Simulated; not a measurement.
**Moving the knobs of a GW run on MgF2 (Sellaite)**

Aim: change settings of a G0W0 run on MgF2 (Sellaite) and see what moves.

Main program and level: unnamed code; G0W0 on PBE, plane waves, PAW.

### Step 1. Starting point

It takes space group P4_2/mnm (No. 136, tetragonal). Conventional cell: a = 4.625 Å, b = 4.625 Å, c = 3.052 Å, α = 90.00°, β = 90.00°, γ = 90.00°. Nearest to Mg lie 6 F at 1.98 to 2.00 Å. Nearest to F lie 3 Mg at 1.98 to 2.00 Å. Farther neighbours and most contacts between anions are not listed.

The cell and positions come from the Crystallography Open Database and are kept as given unless a step says otherwise. The default PAW set here is soft_2. Its files were made with PBE.

### Step 2. The base run: 4×4×6 mesh, 68 empty bands, screening to 60 eV

Now the one-shot GW correction: screening in the RPA, then the self-energy of the levels asked for.

input.yaml reads:

```yaml
crystal:
  lattice:
    - [4.625, 0.0, 0.0]
    - [0.0, 4.625, 0.0]
    - [0.0, 0.0, 3.052]
  atoms:
    - { symbol: Mg, position: [0.0, 0.0, 0.0] }
    - { symbol: Mg, position: [0.5, 0.5, 0.5] }
    - { symbol: F, position: [0.303, 0.303, 0.0] }
    - { symbol: F, position: [0.197, 0.803, 0.5] }
    - { symbol: F, position: [0.697, 0.697, 0.0] }
    - { symbol: F, position: [0.803, 0.197, 0.5] }
kpoints:
  mp_grid: { grid: [4, 4, 6] }
hamiltonian:
  xc: pbe
scf:
  occupations: { method: fixed }
gw:
  n_empty_bands: 68
  ecut_chi: 60
  qp_bands: [v2, c2]
  qp_kpoints: band_edges
  screening: { model: contour_deformation }
```

The run is started by

```console
$ dft run input.yaml --threads 3 --pin off --max-ram 92160MiB --backend cuda --events-out ev --progress --plain --runs-dir out --devices 1 --max-vram 13GiB
```

Numbers of over 12 decimals in the logs are rounded to 6 here.

The program printed:

```text
GPUs: using 1 of 1 available (devices: 1).
Engine: dft, x86_64-unknown-linux-gnu
Pseudopotentials: kind: paw
Pseudopotential: Mg, paw, valence charge 10, recommended cutoff 420 eV (normal), Mg.paw
Pseudopotential: F, paw, valence charge 7, recommended cutoff 420 eV (normal), F.paw
Functional definition: PBE
  parameter kappa = 0.804
  parameter beta = 0.066725
  exchange = pbe_x(kappa = kappa, mu = beta*pi^2/3)
  correlation = pbe_c(beta = beta)
device memory: the entry about to start is reckoned to put 0.8 GiB on a device that reports 51.2 GiB free (of which the cap on the GPU budget leaves the run 13.0 GiB)
GPU FFT provider: cuFFT
GPU libraries: cuBLAS 13.8.2, cuFFT 12.4.0, cuSOLVER 12.3.4
Crystal: 6 atoms, lattice volume = 65.284 Å³
Basis set: ecut = 420 eV, 1259 PW (Γ)
Bands: 30, of which v1, the nominal top of the filled ones, is band 24 counted from 1 (23 counted from 0)
Symmetry: 16 space group operations
Space group: P42/mnm (ITA 136), of the structure as read, at distance tolerance 4.0e-5 Å
k-points: 24 of 96
Non-local potential: Mg, projectors of the file, l = 0: 3, l = 1: 2, l = 2: 1
Non-local potential: F, projectors of the file, l = 0: 2, l = 1: 2, l = 2: 1
PAW form: soft (Blöchl's): semilocal exchange-correlation on the pseudo side does not see the compensation charge
PAW one-centre angular grid: Mg, 110 points (default); XC on 64 Gauss nodes
PAW one-centre angular grid: F, 110 points (default); XC on 64 Gauss nodes
Initial density: superposition of atomic densities (neutral atoms: chi_scale 0, normalization atom), corrected by the library's trained network
Initial wavefunctions: pseudopotential atomic-orbital guess
GPU buffer pool allocated for 24576 grid points (all kernels)
GPU transforms: local potential and band sums: pruned to the plane-wave sphere, on 32×32×24
Functional: x = pbe(κ = 0.804, μ = 0.219515), c = pbe(β = 0.066725)
SCF iter   1: F=—  HF=-7091.069828 eV  |F-HF|=—  |Δ(HF+E_count)|=         —  Δρ=6.77e-4  dr2=1.87e-4  ethr=1.77e-3  ⟨swp⟩=4.0  Hψ=2965  notcnv=0  defer=83
preconditioner: auto → Resta (q_TF=auto, 2.592 Å⁻¹)  ε∞=2.7  [insulator: Δε(μ)=7.128 eV  Ē_g=19.745 eV  n_scr=18 (ndim 8)  ℏωp=26.0 eV  f_vac=0.092  ε∞_Penn≈2.7]
SCF iter   2: F=—  HF=-7091.070166 eV  |F-HF|=—  |Δ(HF+E_count)|=   3.38e-4  Δρ=3.87e-4  dr2=7.58e-5  ethr=3.90e-7  ⟨swp⟩=2.1  Hψ=1522  notcnv=0  defer=94
SCF iter   3: F=—  HF=-7091.070336 eV  |F-HF|=—  |Δ(HF+E_count)|=   1.70e-4  Δρ=1.53e-4  dr2=1.05e-5  ethr=1.58e-7  ⟨swp⟩=2.0  Hψ=1036  notcnv=0  defer=94
SCF iter   4: F=—  HF=-7091.070333 eV  |F-HF|=—  |Δ(HF+E_count)|=   2.16e-6  Δρ=3.47e-5  dr2=7.08e-7  ethr=2.19e-8  ⟨swp⟩=2.0  Hψ=1043  notcnv=0  defer=94
[...]
E_xc         = -380.941260
  E_vxc        = -488.810297  (∫ρ·V_xc dr)
  E_paw        = -1387.886649  (= ΣΔE_a)
  E_vpaw       = -320.713834  (= ΣTr[D̂ρ^β])
  E_aug_tail   = 0.008348  (compensation charges beyond the density's cutoff)
  E_ewald      = -3399.564823
  E_smearing   = -0.000000  (= −TS)
  E_closure    = 0.000000  (closes the sum)
  Σ components = -7091.070335   (vs F -7091.070335, Δ=0.00e0)
--- Band table (eV; the first three rows and the last of 24) ---
  k-point 0: bands = [... 20 lower, 1.7170, 2.1202, 2.1202, 2.4395, 9.5742, 14.7310, 14.7310, 16.2111, ... 2 higher]
  k-point 1: bands = [... 20 lower, 1.2334, 2.0289, 2.0289, 2.3048, 10.3702, 15.3341, 15.3341, 16.5084, ... 2 higher]
  k-point 2: bands = [... 20 lower, 0.8512, 1.7869, 1.7869, 1.9039, 12.1960, 16.0854, 16.6421, 16.6421, ... 2 higher]
  k-point 23: bands = [... 20 lower, 1.8323, 1.8323, 1.9617, 1.9617, 15.7851, 15.7851, 15.7922, 15.7922, ... 2 higher]
--- G₀W₀: contour deformation, 5 samples at zero and on the imaginary axis and 3 off it, 96 q-points, 68 empty bands' worth ---
  eigenvalues of the whole cell's RPA ε∞ on this k-mesh (on a slab, of 1 + 4πα/V) = 1.9296, 1.9296, 1.9599; static W/v taken at q = 0 is 0.515513
  bands read: the sum over 92 bands ends inside a degenerate multiplet in 1 slot, whose members it reads at an even weight; the widest, k=2: bands 92 to 93 (counted from 1) at 1/2 each
  gw.qp_kpoints: band_edges: 13 of 24 stored k-points solved, in 1 pass; an edge of the gap read off the rows below is read off those points alone
    valence top: of the k-points left out ik 18 came nearest to being solved in a further pass, in band 23 (counted from 1, as in the quasiparticle table): it holds the edge there only if its correction is more favourable than any solved in that band by at least 0.458 eV; those differ by 0.202 eV
    conduction bottom: of the k-points left out ik 2 came nearest to being solved in a further pass, in band 25 (counted from 1, as in the quasiparticle table): it holds the edge there only if its correction is more favourable than any solved in that band by at least 2.622 eV; those differ by 0.732 eV
    ik  band        ε_KS         Σx   Σc(E_QP)       V_xc       Z   E_QP_lin       E_QP  E_QP is
     0    23      2.1202   -32.2763     5.2477   -24.3674  0.8289    -0.6000    -0.5410  root
     0    24      2.4395   -32.4744     5.3411   -24.4210  0.8276    -0.3351    -0.2727  root
     0    25      9.5742    -7.4917    -3.0419   -12.1034  0.8972    11.1540    11.1440  root
     0    26     14.7310    -5.7051    -3.3157   -10.8392  0.8907    16.5666    16.5495  root
     1    23      2.0289   -32.1382     5.2583   -24.1901  0.8284    -0.7219    -0.6608  root
     1    24      2.3048   -32.2454     5.3379   -24.1658  0.8272    -0.5015    -0.4369  root
     1    25     10.3702    -8.3238    -2.9638   -12.9784  0.8932    12.0729    12.0609  root
     1    26     15.3341    -6.1629    -3.3179   -11.4038  0.8871    17.2774    17.2571  root
[...]
23    23      1.9617   -31.9679     5.2734   -23.9432  0.8278    -0.8547    -0.7896  root
    23    24      1.9617   -31.9679     5.2734   -23.9432  0.8278    -0.8547    -0.7896  root
    23    25     15.7851    -7.2288    -3.5292   -13.0602  0.8883    18.1164    18.0873  root
    23    26     15.7851    -7.2288    -3.5292   -13.0602  0.8883    18.1164    18.0873  root
[key lines of the parts left out:]
SCF converged after 6 iterations
Free energy (F): -7091.070335 eV
Fermi energy:    2.439549 eV
```

Elapsed: 8.5 s, on 1 × NVIDIA H100 80GB HBM3 (shared by 6 runs) with 3 threads of AMD EPYC 7R13 (Zen 3), shared host; peak memory 1.1 GiB; 9.5 s of CPU time.

In the SCF lines HF is the Harris–Foulkes energy and dr2 the Hartree energy of the density residual, in eV; the loop may stop once dr2 is under the threshold and the program's other checks hold. Hψ counts applications of the Hamiltonian.

This step gave:

```yaml
bands_summed: 92
rpa_eps_infinity_on_this_mesh_eigenvalues: 1.930, 1.930, 1.960
plane_waves_in_the_screening_matrix: 67
q_points_in_the_mesh: 96
g0w0_gap_on_the_mesh: 11.42 eV
k_of_the_valence_top: 0, 0, 0
k_of_the_conduction_bottom: 0, 0, 0
starting_gap_on_the_mesh: 7.135 eV
z_at_the_valence_top: 0.8276
z_at_the_conduction_bottom: 0.8972
least_direct_g0w0_gap_on_the_computed_points: 11.42 eV
```

The gap on the mesh goes from 7.13 eV to 11.42 eV, a correction of +4.28 eV. Between the two edge states, bare exchange in place of the xc potential would open the gap by 12.67 eV, and correlation takes back 8.38 eV.

### Step 3. Variant: guard bands

Edit input.yaml of step 2 so:

```diff
@@ -13,3 +13,3 @@
 kpoints:
-  mp_grid: { grid: [4, 4, 6] }
+  mp_grid: { grid: [4, 4, 4] }
 hamiltonian:
@@ -19,4 +19,4 @@
 gw:
-  n_empty_bands: 68
-  ecut_chi: 60
+  n_empty_bands: 106
+  ecut_chi: 80
   qp_bands: [v2, c2]
@@ -24 +24,2 @@
   screening: { model: contour_deformation }
+  n_guard_bands: 12
```

The program printed:

```text
GPUs: using 1 of 1 available (devices: 1).
[...]
GPU FFT provider: cuFFT
GPU libraries: cuBLAS 13.8.2, cuFFT 12.4.0, cuSOLVER 12.3.4
Crystal: 6 atoms, lattice volume = 65.284 Å³
Basis set: ecut = 420 eV, 1259 PW (Γ)
Bands: 30, of which v1, the nominal top of the filled ones, is band 24 counted from 1 (23 counted from 0)
[... 1 set-up line as in the run before ...]
[...]
k-points: 18 of 64
[...]
GPU buffer pool allocated for 24576 grid points (all kernels)
[...]
SCF iter   1: F=—  HF=-7091.069299 eV  |F-HF|=—  |Δ(HF+E_count)|=         —  Δρ=6.96e-4  dr2=1.91e-4  ethr=1.77e-3  ⟨swp⟩=4.0  Hψ=2098  notcnv=0  defer=62
[...]
SCF iter   6: F=-7091.069436 eV  HF=-7091.069436 eV  |F-HF|=2.08e-9  |Δ(HF+E_count)|=   2.75e-7  Δρ=5.65e-6  dr2=8.94e-9  ethr=2.08e-10  ⟨swp⟩=7.9  Hψ=2020  notcnv=0
SCF 1 converged in 6 iterations: F = -7091.069436 eV  dr2 = 8.94e-9
[...]
NSCF: frozen V_eff on 18 k-points, pencils in batches of 32, up to order 120
[...]
NSCF: frozen V_eff on 18 k-points
G₀W₀ screening: q 1/18
[... further progress lines ...]
SCF converged after 6 iterations
Free energy (F): -7091.069436 eV
[...]
Internal energy: -7091.069436 eV  (E = F + TS)
E sigma→0 (E₀):  -7091.069436 eV
Fermi energy:    2.439706 eV
[...]
--- Band table (eV; the first three rows and the last of 18) ---
  k-point 0: bands = [... 20 lower, 1.7171, 2.1203, 2.1203, 2.4397, 9.5743, 14.7312, 14.7312, 16.2112, ... 2 higher]
  k-point 1: bands = [... 20 lower, 0.8414, 1.9215, 1.9215, 2.1366, 11.2089, 15.9636, 15.9636, 16.5138, ... 2 higher]
  k-point 2: bands = [... 20 lower, 1.2923, 1.2923, 1.5896, 1.5896, 14.3105, 14.3105, 17.4314, 17.4314, ... 2 higher]
  k-point 17: bands = [... 20 lower, 1.8324, 1.8324, 1.9619, 1.9619, 15.7852, 15.7852, 15.7922, 15.7922, ... 2 higher]
[...]
0    23      2.1203   -32.2740     5.3383   -24.3674  0.8245    -0.5015    -0.4479  root
     0    24      2.4397   -32.4748     5.4461   -24.4210  0.8230    -0.2243    -0.1680  root
     0    25      9.5743    -7.4827    -3.1316   -12.1033  0.8957    11.0721    11.0633  root
     0    26     14.7312    -5.6978    -3.4339   -10.8391  0.8895    16.4535    16.4386  root
     1    23      1.9215   -31.9690     5.3635   -23.9741  0.8235    -0.7680    -0.7100  root
     1    24      2.1366   -31.9509     5.4348   -23.8390  0.8225    -0.6017    -0.5405  root
     1    25     11.2089    -8.8139    -3.0300   -13.5799  0.8879    12.9579    12.9449  root
     1    26     15.9636    -6.5281    -3.4416   -11.8825  0.8819    17.8975    17.8765  root
[...]
17    23      1.9619   -31.9700     5.3704   -23.9432  0.8234    -0.7538    -0.6945  root
    17    24      1.9619   -31.9700     5.3704   -23.9432  0.8234    -0.7538    -0.6945  root
    17    25     15.7852    -7.2283    -3.6836   -13.0602  0.8870    17.9581    17.9334  root
    17    26     15.7852    -7.2283    -3.6836   -13.0602  0.8870    17.9581    17.9334  root
```

It took 14 s on 1 × NVIDIA H100 80GB HBM3 (shared by 6 runs) with 3 threads; peak memory 1.1 GiB; 17 s of CPU time.

The G0W0 gap on the mesh is 11.231 eV.

Against the base:

| setting | base | variant |
| --- | --- | --- |
| mesh | 4×4×6 | 4×4×4 |
| empty bands | 68 | 106 |
| screening cutoff (eV) | 60 | 80 |
| n guard bands | - | 12 |

| quantity | variant | base |
| --- | --- | --- |
| starting gap on the mesh | 7.135 | 7.135 |
| G0W0 gap on the mesh | 11.231 | 11.417 |
| least direct G0W0 gap on the computed points | 11.231 | 11.417 |
| Z at the valence top | 0.823 | 0.828 |
| Z at the conduction bottom | 0.896 | 0.897 |

### Step 4. Results

* base: 11.42 eV, 8.5 s
* guard bands: 11.23 eV, 14 s

Guard bands: the gap moves by −0.19 eV. The variant differs from the base in mesh, empty bands, screening cutoff and n guard bands together, so the change can't be laid to one of them. All runs here use a coarse mesh and modest cutoffs; they test settings and are not final values.

[Paths, hosts, dates, memory and timing lines, banners, echoed tables and standing remarks are left out of the program output.]

[Logs are printed without paths, hosts, clocks, repeated set-up lines and the standing remarks that a program may print on its own settings, such as how far it seeks lower states.]

[Runs of the session that timed out or met a known fault of the program may be left out.]

[Cells called generated may have been cut or substituted from an entry of the Crystallography Open Database or the Materials Project.]

[Hosts, paths, dates, database ids (printed as entryN), source tags and the programs' standing remarks are cut or masked in the printed files.]
